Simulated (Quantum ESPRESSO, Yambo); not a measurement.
CdSe (F-43m), treated twice.

```xyz
2
Lattice="0.0000 3.0703 3.0703 3.0703 0.0000 3.0703 3.0703 3.0703 0.0000" Properties=species:S:1:pos:R:3 pbc="T T T"
Cd    0.0000    0.0000    0.0000
Se    4.6054    4.6054    4.6054
```

The cell and positions are those that the Materials Project relaxed with its own functionals (PBE, PBE+U or r2SCAN), kept fixed.

The first (Yambo, G0W0 on PBE, norm-conserving files, 4×4×4 mesh, 173 bands, screening to 210.9 eV, Godby-Needs plasmon pole) moved the gap on the mesh from 0.55 eV to 1.19 eV.

What gap does the second give (Yambo, G0W0 on PBE with spin-orbit coupling, norm-conserving files, 4×4×4 mesh, 150 bands, screening to 129.3 eV, Godby-Needs plasmon pole)?

0.97 eV, that is −0.22 eV from the first. Spin-orbit coupling splits the edge states.

In the G0W0 run levels were corrected at 1 k point alone, so a gap called «on the mesh» is the least over those, and an edge elsewhere would be missed.

The 4×4×4 mesh is coarse for this cell, which bears on the long-range parts of exchange and screening.

Wall times in the study that this comes from, which may hold more runs than are used here (CdSe, 2 atoms, cutoff 104 Ry), all on 4 MPI ranks of Arm Neoverse V1, shared host:

| program | run | level | k-mesh | bands | wall time |
| --- | --- | --- | --- | --- | --- |
| Quantum ESPRESSO's pw.x | SCF | PBE | 6×6×6 | – | 19 s |
| Quantum ESPRESSO's pw.x | states at fixed density | PBE | 4×4×4 | 173 | 28 s |
| Quantum ESPRESSO's pw.x | SCF | PBE, spin-orbit | 6×6×6 | – | 80 s |
| Quantum ESPRESSO's pw.x | states at fixed density | PBE, spin-orbit | 4×4×4 | 346 | 2.9 min |

Each time is that of one step. Some steps read the files of earlier runs, which need not all be listed here.

[Paths, hosts, dates, memory and timing lines, banners, echoed tables and standing remarks are left out of the program output.]

[Logs are printed without paths, hosts, clocks, repeated set-up lines and the standing remarks that a program may print on its own settings, such as how far it seeks lower states.]

[Runs of the session that timed out or met a known fault of the program may be left out.]

[Hosts, paths, dates, database ids (printed as entryN), source tags and the programs' standing remarks are cut or masked in the printed files.]

[This study's Quantum ESPRESSO runs used version 7.5.]
